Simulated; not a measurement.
# CaO (Fm-3m): Mn_Ca, q = −1, part 2 of 2

One charge state (−1) of a substitutional impurity in CaO (Fm-3m), run in a cell of 54 host atoms with 1 Ca taken out and 1 Mn put in.

Plane-wave PAW DFT, r2SCAN; relaxation and single points of a defect supercell at fixed charge in a uniform background.

So far: The structure; Relaxation, r2SCAN.

### Step 3. Levels and charges at this geometry

Level of this step: plane-wave PAW DFT, r2SCAN; single point of a charged defect supercell on the structure relaxed with r2SCAN; PAW set soft_1.

Defect states can disperse in a cell of this size, so the energy is taken again at a 2×2×2 shifted mesh, on the relaxed structure. This run also reports how far each state near the gap is spread, and the spin density at the nuclei.

The sampling is now a 2×2×2 shifted mesh.

Input file qm1_M4.point/input.yaml:

```yaml
crystal:
  checkpoint: "../qm1_M4.relax.run"
  host: checkpoint
total_charge: -1
basis:
  ecutwfc: 500
  xc_grid: 2
hamiltonian:
  xc: r2scan
  pseudopotentials: { kind: paw, paw: { folder: soft_1 } }
kpoints:
  mp_grid: { grid: [2, 2, 2], shift: [0.5, 0.5, 0.5] }
magnetization:
  spin_polarized: true
  initial_magnetization: 4
  spin_locking: { lock_magnetization: hard }
scf:
  occupations: { method: fermi_dirac, width: 0.01 }
  max_iter: 80
output:
  forces: true
  eigenvalues: true
  charged_corrections:
    epsilon: 3.85
    static_epsilon: 16.67
    defect_position: [0.666667, 0.666667, 0.333333]
  eigenstates: { localisation: true }
  populations: true
  efg: {}
  band_densities: [{ bands: [v1, v1] }, { bands: [c1, c1] }]
  write_density: true
  write_potential: true
  volumetric_format: npy
checkpoint:
  read: "../qm1_M4.relax.run"
  write: "../qm1_M4.point.run"
  compress: false
  write_wavefunctions: false
  write_every: 100000
```

Run with:

```sh
$ dft run input.yaml --threads 4 --pin off --max-ram 15073MiB --backend cpu --events-out ev --progress --plain --runs-dir out
```

Numbers of over 12 decimals in the logs are rounded to 6 here.

Log:

```text
[...]
crystal.checkpoint: the structure is that of <dir>, a `relax` run, at its step 6: its result, under r2scan at a charge of -1 e; 54 atoms read, 1 with a starting moment; crystal.structure_sha256 for this input is
[...]
Crystal: 54 atoms, lattice volume = 744.345 Å³
Basis set: ecut = 500 eV, 18883 PW (Γ), exchange–correlation on 150×150×150 points (8 copies of the dense FFT grid, shifted against one another)
Bands: 275, of which v1, the nominal top of the filled ones, is band 219 counted from 1 (218 counted from 0)
Symmetry: 1 space group operations
[...]
k-points: 4 of 8 (time reversal used)
[...]
Stability of the state it starts from, as read at its close in the collinear treatment: not read, because the mixer in use, unlike msr1, does not test its closes by its own steps (another_mixer); its run was given moments
Starting moments: Σ|m| = 4 μB on 1 of 54 sites; this step starts from the density that it was given
[...]
SCF iter  11: F=-66708.064756 eV  HF=-66708.064756 eV  |F-HF|=5.70e-9  |Δ(HF+E_count)|=   3.06e-8  Δρ=1.68e-6 (↑1.55e-6 ↓1.68e-6)  dr2=5.48e-8  dr2_τ=1.11e-9  dr2_m=4.94e-10  M=4.000 μB ∫|m|=5.530 μB  ethr=2.28e-11  ⟨swp⟩=17.9  Hψ=16006  notcnv=0
SCF 1 converged in 11 iterations: F = -66708.064756 eV  dr2 = 5.48e-8
[...]
this state was not tested for a lower state beside it, because the mixer in use, unlike msr1, does not test its closes by its own steps (another_mixer; see scf.mixing.algorithm and scf.lower_state_search)
SCF converged after 11 iterations
Magnetization: 4.0000 μB (221.0000 up, 217.0000 down)
Absolute magnetization: 5.5320 μB (∫|ρ↑−ρ↓|, with the PAW one-centre terms)
[...]
Per-site moments (μB) at R_I (Å): [(-0.00959016, 0.986868), (0.00128296, 0.988217), (-0.00870092, 0.987491), [... 51 left out ...]
Free energy (F): -66708.064756 eV
[...]
Internal energy: -66708.064481 eV  (E = F + TS)
E sigma→0 (E₀):  -66708.064618 eV
Entropy (-TS):   -0.000275 eV (-0.005 meV/atom)
Fermi energy:    11.884908 (↑ 10.402555, ↓ 11.885331) eV
[...]
--- Forces (eV/Å), atoms counted from 1 ---
  atom   1  Ca    -0.01792381     0.02312908     0.02625540
  atom   2  O      0.01226464    -0.01233174    -0.00233782
  [... 6 atoms left out ...]
  atom   9  Ca    -0.08935973     0.10808547    -0.08549388
  [... 3 atoms left out ...]
  atom  13  Ca    -0.09022965    -0.08417896     0.10580502
  [... 1 atom left out ...]
  atom  15  Ca     0.06696912     0.08310762     0.08269863
  [... 12 atoms left out ...]
  atom  28  O      0.05263733    -0.04701256     0.15293650
  [... 3 atoms left out ...]
  atom  32  O      0.04022991     0.14343375    -0.04826663
  [... 1 atom left out ...]
  atom  34  O     -0.13212135    -0.05314917    -0.06526416
  [... 9 atoms left out ...]
  atom  44  O      0.15018236     0.05399510     0.06189535
  [... 1 atom left out ...]
  atom  46  O     -0.04808560    -0.15715204     0.05087108
  [... 3 atoms left out ...]
  atom  50  O     -0.05830816     0.05084186    -0.17189063
  atom  51  Mn     0.00805642    -0.00409762    -0.00500198
  [... 3 atoms left out ...]
  max |Σ_I F_I| component: 3.64e-2 eV/Å
--- PAW observables at the nuclei: V_zz in 10²¹ V/m², potentials from the cell's mean, atoms counted from 1 ---
  [... 16 lines on atoms farther from the defect left out ...]
  atom   9  Ca V_zz =    +0.202678   η = 0.5579   by run symmetry: allowed
            electrostatic potential = -2216.696126 V   contact ρ = 41613.905025 e/Å³   contact ρ_s (e/Å³): all electrons +0.016016, valence -0.004807
  [... 6 lines on atoms farther from the defect left out ...]
  atom  13  Ca V_zz =    +0.188859   η = 0.4060   by run symmetry: allowed
[...]
atom  15  Ca V_zz =    +0.170476   η = 0.7569   by run symmetry: allowed
[...]
atom  28  O  V_zz =    +2.617674   η = 0.0136   by run symmetry: allowed
[...]
atom  32  O  V_zz =    +2.640474   η = 0.0188   by run symmetry: allowed
[...]
atom  34  O  V_zz =    +2.645842   η = 0.0081   by run symmetry: allowed
[...]
atom  44  O  V_zz =    +2.641280   η = 0.0071   by run symmetry: allowed
[...]
atom  46  O  V_zz =    +2.632260   η = 0.0140   by run symmetry: allowed
[...]
atom  50  O  V_zz =    +2.601545   η = 0.0160   by run symmetry: allowed
[...]
atom  51  Mn V_zz =    -1.724905   η = 0.1049   by run symmetry: allowed
[...]
--- Charged-cell corrections in eV (Makov–Payne, q = -1.000 e, ε = 3.850 of the electrons, 16.670 with the ions) ---
[...]
E_corr1          = +0.595995  (monopole, q²α_M/2εL)
  F Makov-Payne    = n/a  (the rows are of the electrons' constant alone; dft place-levels tells what screens the charge)
[...]
--- Band table (eV; the first three rows and the last of 8) ---
[...]
[... further k-points left out ...]
--- Löwdin populations: 54 sites ---
  site symbol       q [e]    m [muB]
     0     Ca      8.3371     0.0002
     1      O      7.3687     0.0019
  [... 6 atoms left out ...]
     8     Ca      8.3372    -0.0011
  [... 3 atoms left out ...]
    12     Ca      8.3373    -0.0011
  [... 1 atom left out ...]
    14     Ca      8.3375    -0.0010
  [... 12 atoms left out ...]
    27      O      7.3310     0.0356
  [... 3 atoms left out ...]
    31      O      7.3307     0.0356
  [... 1 atom left out ...]
    33      O      7.3309     0.0355
  [... 9 atoms left out ...]
    43      O      7.3311     0.0353
  [... 1 atom left out ...]
    45      O      7.3308     0.0354
  [... 3 atoms left out ...]
    49      O      7.3312     0.0353
    50     Mn     13.9413     4.5145
  [... 3 atoms left out ...]
  spilling = 0.019495 (of n_electrons = 438.000000)
--- Band densities, each state counted as filled ---
  window                                       electrons  max residual (eV)  cut levels
  bands: [v1, v1]                    1.000000 + 1.000000             2.7e-4           0
  bands: [c1, c1]                    1.000000 + 1.000000             2.7e-4           0
```

Run time: 3.7 min. Hardware: 4 threads of Arm Neoverse V2, shared host; peak memory 5.5 GiB; 14 min of CPU time.

Reading the cycles: dr2 is the Hartree energy of the density residual (eV), the measure of convergence; HF is the Harris–Foulkes estimate of the energy, which meets the free energy F at convergence.

Under r2SCAN at a 2×2×2 shifted mesh the largest force component on this structure is 0.17 eV/Å, so it isn't at rest in these settings.

From eigenstates.tsv, first k-point; energies on the run's zero. The participation number counts the atoms that a state is spread over, of 54; bands count from 0.

| spin | band | energy (eV) | occupation | participation | largest share on | share |
| --- | --- | --- | --- | --- | --- | --- |
| down | 211 | 6.998 | 1.00 | 27.8 | O2 | 0.06 |
| down | 212 | 7.006 | 1.00 | 24.7 | O14 | 0.06 |
| down | 213 | 7.145 | 1.00 | 29.4 | O40 | 0.04 |
| down | 214 | 7.298 | 1.00 | 29.2 | O12 | 0.04 |
| down | 215 | 7.299 | 1.00 | 29.1 | O14 | 0.04 |
| down | 216 | 11.838 | 0.99 | 8.7 | Mn51 | 0.32 |
| down | 217 | 11.938 | 0.01 | 15.0 | Mn51 | 0.23 |
| down | 218 | 11.940 | 0.00 | 15.0 | Mn51 | 0.23 |
| down | 219 | 12.365 | 0.00 | 24.6 | Mn51 | 0.15 |
| down | 220 | 12.411 | 0.00 | 23.8 | Mn51 | 0.16 |
| down | 221 | 12.422 | 0.00 | 25.5 | Mn51 | 0.15 |
| up | 215 | 7.282 | 1.00 | 28.4 | O26 | 0.04 |
| up | 216 | 7.745 | 1.00 | 1.9 | Mn51 | 0.73 |
| up | 217 | 7.750 | 1.00 | 1.9 | Mn51 | 0.72 |
| up | 218 | 7.901 | 1.00 | 1.7 | Mn51 | 0.76 |
| up | 219 | 8.825 | 1.00 | 2.4 | Mn51 | 0.63 |
| up | 220 | 8.833 | 1.00 | 2.4 | Mn51 | 0.63 |
| up | 221 | 12.189 | 0.00 | 44.3 | Ca41 | 0.03 |
| up | 222 | 12.195 | 0.00 | 44.2 | Ca37 | 0.03 |
| up | 223 | 12.204 | 0.00 | 44.5 | Ca5 | 0.03 |
| up | 224 | 12.664 | 0.00 | 43.0 | Ca23 | 0.04 |
| up | 225 | 12.680 | 0.00 | 41.8 | Ca19 | 0.04 |

Under r2SCAN at the first k-point of a 2×2×2 shifted mesh, the highest filled state is spin down, spread over 9 of 54 atoms, and the lowest empty one, 0.10 eV above it, is spin down, spread over 15 of 54 atoms.

Löwdin populations of the atoms near the centre, and their excess over far atoms of the same element, which can also hold differences between inequivalent host sites (the log counts sites from 0):

| atom | distance from the centre (Å) | electrons | excess |
| --- | --- | --- | --- |
| Mn51 | 0.00 | 13.941 | - |
| O46 | 2.39 | 7.331 | -0.038 |
| O34 | 2.39 | 7.331 | -0.038 |
| O44 | 2.39 | 7.331 | -0.038 |
| O32 | 2.39 | 7.331 | -0.039 |
| O28 | 2.39 | 7.331 | -0.038 |
| O50 | 2.40 | 7.331 | -0.038 |
| Ca9 | 3.35 | 8.337 | 0.000 |

The largest moments in the atoms' spheres: Mn51 4.17, O28 0.03, O32 0.03, O34 0.03, O50 0.03, O46 0.03 μB.

Contact couplings A = (2/3) μ0 ge μB gN μN ρs / (2S h), for each element's most abundant magnetic isotope:

| atom | isotope | distance from the centre (Å) | contact spin density (e/Å³) | A (MHz) |
| --- | --- | --- | --- | --- |
| Mn51 | 55Mn | 0.00 | -3.29 | -134.8 |
| O34 | 17O | 2.39 | 0.351 | -7.9 |
| O28 | 17O | 2.39 | 0.350 | -7.9 |
| O32 | 17O | 2.39 | 0.350 | -7.8 |
| O44 | 17O | 2.39 | 0.350 | -7.8 |
| O46 | 17O | 2.39 | 0.349 | -7.8 |
| O50 | 17O | 2.40 | 0.348 | -7.8 |
| Ca23 | 43Ca | 4.79 | 0.0686 | -0.8 |
| Ca7 | 43Ca | 4.79 | 0.0684 | -0.8 |
| Ca29 | 43Ca | 4.79 | 0.0681 | -0.8 |

Spin density in the ac plane at fractional y = 0.667, through the centre, with atoms of Ca and Mn within 0.45 Å of it.

Ten even steps from '_' (0.0 e/Å³) to '@' (7.6 e/Å³), each cell a mean:
```
__________________________________________________________
__________________________________________________________
__________________________________________________________
__________________________________________________________
__________________________________________________________
__________________________________________________________
__________________________________________________________
__________________________________________________________
__________________________________________________________
__________________________________________________________
__________________________________________________________
__________________________________________________________
__________________________________________________________
__________________________________________________________
__________________________________..::::__________________
__________________________________..++@@++________________
____________________________________..++**..______________
________________________________________..________________
__________________________________________________________
__________________________________________________________
__________________________________________________________
__________________________________________________________
__________________________________________________________
__________________________________________________________
```
Columns run along a (10.2 Å), rows up along c (10.2 Å). Atoms in or near the plane, at fractional coordinates: Ca at (0.00, 0.00), Ca at (0.00, 0.33), Ca at (0.00, 0.67), Ca at (0.33, 0.00), Ca at (0.34, 0.33), Ca at (0.34, 0.66), Ca at (0.67, 0.00), Mn at (0.67, 0.33), Ca at (0.67, 0.66).

Electrostatic potential energy in the ac plane at fractional y = 0.667, through the centre, with atoms of Ca and Mn within 0.45 Å of it. With pseudopotentials it is smooth inside the atoms' cores, unlike the true potential.

Values in eV, 13 rows by 16 columns, each cell a mean:
```
-39 -12   8  10  -5 -38 -28   4  10   4 -26 -37  -4  10   8 -15
  5   5  10  11  10   6   3   8  11  11   8   4   6  10  11   9
  9  11  11   9   5   8  11  11   9   6   6  10  11  10   6   5
-23   5  11   4 -23 -31  -2  10   7 -14 -36 -10   9  10  -4 -35
-53 -14   8   8 -16 -53 -33   4   9  -5 -46 -45  -2  10   4 -31
 -7  -2   8  11   8  -4  -9   5  11  10   1  -9   2  10  11   6
 10  10  10  10   8   9  10  11  11  10  10  10  10  10   9   9
 -5   9  11   5 -15 -15   5  11   9 -11 -23   0  11  10  -2 -20
-50  -6  10   7 -24 -57 -27   6  10 -14 -57 -45   2  10  -2 -46
-25  -8   8  11   5 -17 -19   3  11   9 -13 -29  -2  11  10  -4
  8   8  10  11  10   9   8   9  10  11  10   9  10  11  11  10
  4  10  11   6  -4   1   9  11   8  -2  -4   7  11  10   1  -7
-41  -1  10   4 -33 -49 -12   9   8 -16 -53 -29   5   9  -5 -48
```
Columns run along a (10.2 Å; values clipped at the 3rd and 97th percentile), rows up along c (10.2 Å). Atoms in or near the plane, at fractional coordinates: Ca at (0.00, 0.00), Ca at (0.00, 0.33), Ca at (0.00, 0.67), Ca at (0.33, 0.00), Ca at (0.34, 0.33), Ca at (0.34, 0.66), Ca at (0.67, 0.00), Mn at (0.67, 0.33), Ca at (0.67, 0.66).

Valence density in the ac plane at fractional y = 0.667, through the centre, with atoms of Ca and Mn within 0.45 Å of it. It is the smooth field of the valence electrons, not physical close to the nuclei.

Ten steps, logarithmic in the rise over the least value, from '0' (0 e/Å³) to '9' (25 e/Å³), each cell a mean:
```
66410001466631000256652000135
44310000134431000023442000002
11100000001110000000111000000
00000000000000000000000000000
00000000000000000000000000000
20000002321000001232000000233
53100013554200002455410000356
75300003676520001467641000256
66410001466641000256652000035
44310000135531000024542000002
11100000001210000001121000000
00000000000000000000000000000
00000000000000000000000000000
10000002331000001232100000233
53000013565300001577410001356
65300003576520001589841000356
66410001466641000268962000136
44310000134431000024542000013
11100000001110000000111000000
00000000000000000000000000000
00000000000000000000000000000
20000012321000001332100000233
53100014564200002466410001356
75300013676520001467641000256
```
Columns run along a (10.2 Å), rows up along c (10.2 Å). Atoms in or near the plane, at fractional coordinates: Ca at (0.00, 0.00), Ca at (0.00, 0.33), Ca at (0.00, 0.67), Ca at (0.33, 0.00), Ca at (0.34, 0.33), Ca at (0.34, 0.66), Ca at (0.67, 0.00), Mn at (0.67, 0.33), Ca at (0.67, 0.66).

From the caveats of place-levels on the r2SCAN run of this state at a 2×2×2 shifted mesh, each cut to its opening words:

- charge −1 (4 μB): it parts from the run at its places by a charge that spreads by about 2.6 Å along one vector (1.4 Å or more is wide), by its potential at epsilon 3.85, taken [...]
- charge −1 (4 μB): a band-filling correction moves a carrier to the host's band edge, which changes its energy by -0.212 eV
- charge −1 (4 μB): its alignment with the host at atomic sites is doubtful: the cell is too small to show whether the defect's potential has decayed: take a larger one
- charge −1 (4 μB): the host's ions (past the first shell or, of a walk that freed a part, those that it held) aren't shown at rest: they stand up to 0.042 Å off their sites, 0.71 [...]
- charge −1 (4 μB): flagged: stability check not made

### Step 4. Outcome

```json
{
 "charge": "−1",
 "total moment": "4.00 μB, locked in the input",
 "energy gained in the first finished relaxation of this state as set up": "0.61 eV, from the randomly displaced start",
 "largest displacement from the ideal sites": "0.04 Å",
 "neighbours of Mn51": "O 2.39, O 2.39, O 2.39, O 2.39, O 2.39, O 2.40 Å",
 "move of Mn51 off its site": "0.00 Å",
 "highest filled state at the first k-point": "spin down, spread over 9 of 54 atoms",
 "lowest empty state at the first k-point": "0.10 eV above it, spin down, spread over 15 of 54 atoms",
 "largest moment in an atom's sphere": "4.17 μB on Mn51"
}
```

**Reading.** At charge −1 the cell relaxes by 0.61 eV from its start (a figure that depends in part on that start) in its first finished relaxation; after the last one (r2SCAN) atoms stand up to 0.04 Å from the ideal sites; at the first k-point the highest filled state is spread over 9 of 54 atoms and the lowest empty one lies 0.10 eV above it. place-levels (r2SCAN) holds charge −1 at 4 μB (lowest), 2 μB (1.56 eV over the lowest) and 0 μB (2.08 eV over the lowest), and puts (0/−1) at 4.26 eV (with band filling) above the valence top, with a gap of 4.20 eV. The energy fell by 0.613 eV from the randomly displaced start; against the sites as typed, Ca13 ends farthest off, by 0.04 Å, once the mean shift is taken out. Against a neutral run at the same places, place-levels reads the difference in charge as wide (2.64 Å where it is widest against the cell, wide from 1.44 Å); the carrier so read can be that of either run. Under r2SCAN at a 2×2×2 shifted mesh, the place-levels run that reads this state adds a band-filling term of -0.21 eV, which it does where it finds carriers beyond a band edge of the host. Keep in mind: r2SCAN makes the gap too small and tends to spread out bound carriers; force components of up to 0.17 eV/Å remain in a run at the final settings.

[Logs are printed without paths, hosts, clocks, repeated set-up lines and the standing remarks that a program may print on its own settings, such as how far it seeks lower states.]

[Hosts, paths, dates, database ids (printed as entryN), source tags and the programs' standing remarks are cut or masked in the printed files.]

[A defect's name tells the site on which it was built; relaxed atoms can leave that site.]

[For some hosts the program warned that the k-mesh of the response run may be too coarse for force constants and the static dielectric constant; such warnings are not shown here.]
